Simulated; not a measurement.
# Bi2Te2PbS2 (R-3m): the dielectric response by several routes

Wanted: ε∞ of Bi2Te2PbS2 (R-3m) from perturbation theory, a sum over states and the RPA step of G0W0, with cost.

Method: linear response on PBE, plane waves, PAW.

Most raw output is cut from this account.

## Step 1: The starting structure

The structure is trigonal, space group R-3m (No. 166). Conventional cell: a = 4.270 Å, b = 4.270 Å, c = 40.413 Å, α = 90.00°, β = 90.00°, γ = 120.00°. Bi has 3 S at 3.02 Å and 3 Te at 3.04 Å nearest. Nearest to Te lie 3 Bi at 3.04 Å. Nearest to Pb lie 6 S at 2.99 Å. S has 3 Pb at 2.99 Å and 3 Bi at 3.02 Å nearest. Farther neighbours and most contacts between anions are not listed.

The cell and positions come from the Crystallography Open Database and are kept as given unless a step says otherwise. Spin-orbit coupling is left out unless a step names it. The default PAW set here is soft_2. Its files were made with PBE.

## Step 2: Response to a homogeneous field

The response to a uniform field gives ε∞, a yardstick for the screening that GW builds on its mesh.

This step: dielectric response by perturbation theory, PBE, plane waves, PAW.

File input.yaml:

```yaml
crystal:
  lattice:
    - [2.13505, 1.2326716922, 13.4709566667]
    - [-2.13505, 1.2326716922, 13.4709566667]
    - [0.0, -2.4653433845, 13.4709566667]
  atoms:
    - { symbol: Bi, position: [0.58139, 0.58139, 0.58139] }
    - { symbol: Bi, position: [0.41861, 0.41861, 0.41861] }
    - { symbol: Te, position: [0.87066, 0.87066, 0.87066] }
    - { symbol: Te, position: [0.12934, 0.12934, 0.12934] }
    - { symbol: Pb, position: [0.0, 0.0, 0.0] }
    - { symbol: S, position: [0.29134, 0.29134, 0.29134] }
    - { symbol: S, position: [0.70866, 0.70866, 0.70866] }
kpoints:
  mp_grid: { grid: [6, 6, 6] }
hamiltonian:
  xc: pbe
scf:
  occupations: { method: fixed }
dielectric: {}
```

Run with:

```bash
$ dft run input.yaml --threads 3 --pin off --max-ram 64512MiB --backend cuda --events-out ev --progress --plain --runs-dir out --devices 1 --max-vram 24GiB  # rebuilt from the run's record
```

The job ended after 3.7 min (1 × NVIDIA H100 80GB HBM3 (shared by 3 runs) with 3 threads of AMD EPYC 7R13 (Zen 3), shared host; peak memory 9.4 GiB).

This step gave:

- stated error of ε∞: 0.19

One over ε∞ averages 0.05, well under the quarter of exact exchange in PBE0, which by this rule of thumb may open the gap too far.

High-frequency dielectric tensor:

```
21.60  0.00  0.00
 0.00 21.60  0.00
 0.00  0.00 16.51
```

Born effective charge (e), principal values of the symmetric part by kind of site:

| atom | atoms with these values | low | middle | high | mean |
| --- | --- | --- | --- | --- | --- |
| Bi1 | 2 | 2.79 | 5.99 | 5.99 | 4.92 |
| Te3 | 2 | -2.89 | -2.89 | -0.83 | -2.21 |
| Pb5 | 1 | 4.29 | 4.96 | 4.96 | 4.74 |
| S6 | 2 | -5.58 | -5.58 | -4.10 | -5.08 |

In full for Bi1:

```
5.99 0.00 0.00
0.00 5.99 0.00
0.00 0.00 2.79
```

## Step 3: Independent-particle spectrum

The independent-particle spectrum shows where the oscillator strength lies, before excitons and local fields.

This step: independent-particle optics on PBE, plane waves, PAW.

input.yaml: that of step 2 with these lines changed.

```diff
@@ -19,2 +19,4 @@
   occupations: { method: fixed }
-dielectric: {}
+  n_extra_bands: 145
+output:
+  optics: { e_range: [0, 25], de: 0.1, sigma: 0.2 }
```

Elapsed: 1.8 min, on 1 × NVIDIA H100 80GB HBM3 (shared by 3 runs) with 3 threads; peak memory 3.6 GiB.

This step gave:

```
ε∞ without local fields (xx, yy, zz)                                   : 22.50, 22.50, 20.54
electrons in the f-sum (xx, yy, zz)                                    : 86.10, 86.10, 86.30
bands in the explicit sum (the static value is completed to all bands) : 189
```

The sum gives ε∞ = 22.50 and 20.54 without local fields.

The ε₂ has structure finer than the step of the table below, so its rows give means over 1 eV, whole bins alone (the curve runs from 0 to 25 eV). Peaks (eV: height): xx=yy 2.4: 50.4; zz 2.6: 50.0.

Independent particles, no local fields, Gaussian width 0.2 eV. Table of ε₂ by photon energy; means over each step:

```csv
photon energy (eV),xx=yy,zz
1,3.39,3.29
2,34.3,21.4
3,25.7,33.5
4,8.41,8.72
5,3.18,3.38
6,2.19,2.17
7,4.10,3.74
8,3.80,4.42
9,2.35,2.59
10,1.67,1.77
11,1.43,1.39
12,1.12,0.996
13,0.854,0.822
14,0.665,0.664
15,0.519,0.484
16,0.347,0.326
17,0.250,0.241
18,0.261,0.255
19,0.252,0.236
20,0.224,0.251
21,0.285,0.254
22,0.143,0.126
23,0.122,0.119
24,0.156,0.180
```

The loss function has structure finer than the step of the table below, so its rows give means over 1 eV, whole bins alone (the curve runs from 0 to 25 eV). Peaks (eV: height): xx=yy 16.3: 3.24, 20.8: 1.02; zz 16.3: 3.53, 20.7: 1.16.

Independent particles, no local fields, Gaussian width 0.2 eV. Loss function against photon energy; means over each step:

```csv
photon energy (eV),xx=yy,zz
1,0.00319,0.00458
2,0.0143,0.0129
3,0.0331,0.0266
4,0.0556,0.0510
5,0.116,0.113
6,0.356,0.348
7,0.251,0.270
8,0.218,0.205
9,0.291,0.252
10,0.417,0.372
11,0.521,0.469
12,0.662,0.647
13,0.882,0.918
14,1.22,1.21
15,1.77,1.80
16,2.83,3.01
17,2.62,2.61
18,1.31,1.30
19,1.15,1.10
20,0.624,0.632
21,0.905,0.912
22,0.415,0.362
23,0.264,0.238
24,0.213,0.244
```

## Step 4: RPA screening from the G0W0 run

G0W0 replaces the xc potential by the self-energy, built once from these orbitals. Only a window of levels is corrected, while the sums run over the empty bands that the input names.

This step: G0W0 on PBE, plane waves, PAW.

input.yaml: that of step 3 with these lines changed.

```diff
@@ -14,3 +14,3 @@
 kpoints:
-  mp_grid: { grid: [6, 6, 6] }
+  mp_grid: { grid: [4, 4, 4] }
 hamiltonian:
@@ -19,4 +19,7 @@
   occupations: { method: fixed }
-  n_extra_bands: 145
-output:
-  optics: { e_range: [0, 25], de: 0.1, sigma: 0.2 }
+gw:
+  n_empty_bands: 1265
+  ecut_chi: 190.0
+  qp_bands: [v2, c2]
+  qp_kpoints: band_edges
+  screening: { model: contour_deformation }
```

It took 3.5 min on 1 × NVIDIA H100 80GB HBM3 (shared by 3 runs) with 3 threads; peak memory 6 GiB.

This step gave:

```yaml
bands_summed: 1309
rpa_eps_infinity_on_this_mesh_eigenvalues: 20.11, 20.11, 30.37
plane_waves_in_the_screening_matrix: 1273
g0w0_gap_on_the_mesh: 0.6349 eV
k_of_the_valence_top: -0.5, -0.5, -0.5
k_of_the_conduction_bottom: -0.5, -0.5, -0.5
starting_gap_on_the_mesh: 0.3359 eV
least_direct_g0w0_gap_on_the_computed_points: 0.6349 eV
```

The gap on the mesh goes from 0.34 eV to 0.63 eV, a correction of +0.30 eV. Between the two edge states, bare exchange in place of the xc potential would open the gap by 2.99 eV, and correlation takes back 2.70 eV.

Mean over the mesh in bins of 0.25 1/Å. Static inverse dielectric function, diagonal against length of q+G:

```csv
length of q+G (Å⁻¹),"static inverse dielectric function, diagonal"
0.12,0.0565
0.29,0.0897
0.50,0.147
0.79,0.237
1.01,0.315
1.24,0.390
1.51,0.483
1.76,0.555
2.00,0.619
2.26,0.681
2.51,0.728
2.75,0.768
3.01,0.805
3.25,0.837
3.50,0.864
3.75,0.890
4.01,0.910
4.25,0.926
4.50,0.939
4.76,0.949
5.00,0.957
5.25,0.964
5.51,0.970
5.75,0.975
6.00,0.979
6.25,0.983
6.50,0.986
6.75,0.988
6.97,0.990
```

## Step 5: The values together

Times are wall times on 1 × NVIDIA H100 80GB HBM3 (shared by 3 runs) with 3 threads of AMD EPYC 7R13 (Zen 3), shared host, good to a factor of about two.

| method | mesh | ε∞, low | middle | high | mean | time |
| --- | --- | --- | --- | --- | --- | --- |
| perturbation theory (local fields and xc kernel) | 6×6×6 (response on 1728 points) | 16.51 | 21.60 | 21.60 | 19.90 | 3.7 min |
| sum over states (no local fields) | 6×6×6 | 20.54 | 22.50 | 22.50 | 21.84 | 1.8 min |
| RPA with local fields, on the GW mesh | 4×4×4 | 20.11 | 20.11 | 30.37 | 23.53 | 3.5 min |

## Step 6: What came out

```
perturbation theory (local fields and xc kernel) : 16.51, 21.60, 21.60
sum over states (no local fields)                : 20.54, 22.50, 22.50
RPA with local fields, on the GW mesh            : 20.11, 20.11, 30.37
```

**Reading.** Mean Born effective charge: Bi1 4.92, Te3 -2.21, Pb5 4.74, S6 -5.08 e. The ε₂ (xx=yy) has its highest peak at 2.4 eV. The most distinct maxima of the loss function (xx=yy) lie at 16.3 and 20.8 eV, the highest at 16.3 eV. The sum without local fields gives 21.84 in the mean against 19.90 by perturbation theory; local fields lower ε∞ and the xc kernel gives part of it back, though the sum also carries the error of its own mesh. The RPA values on the 4×4×4 mesh average 1.18 times those of perturbation theory (means 23.53 and 19.90, which can hide unlike anisotropies). Without the xc kernel RPA should lie a little lower; it lies higher here. Perturbation theory sums its response on a denser mesh of its own, so the coarser sum of the GW run is the likely cause. Ions are clamped, so the lattice part of the static constant is not in these numbers.

[Paths, hosts, dates, memory and timing lines, banners, echoed tables and standing remarks are left out of the program output.]

[Logs are printed without paths, hosts, clocks, repeated set-up lines and the standing remarks that a program may print on its own settings, such as how far it seeks lower states.]

[Runs of the session that timed out or met a known fault of the program may be left out.]

[Cells called generated may have been cut or substituted from an entry of the Crystallography Open Database or the Materials Project.]

[Hosts, paths, dates, database ids (printed as entryN), source tags and the programs' standing remarks are cut or masked in the printed files.]
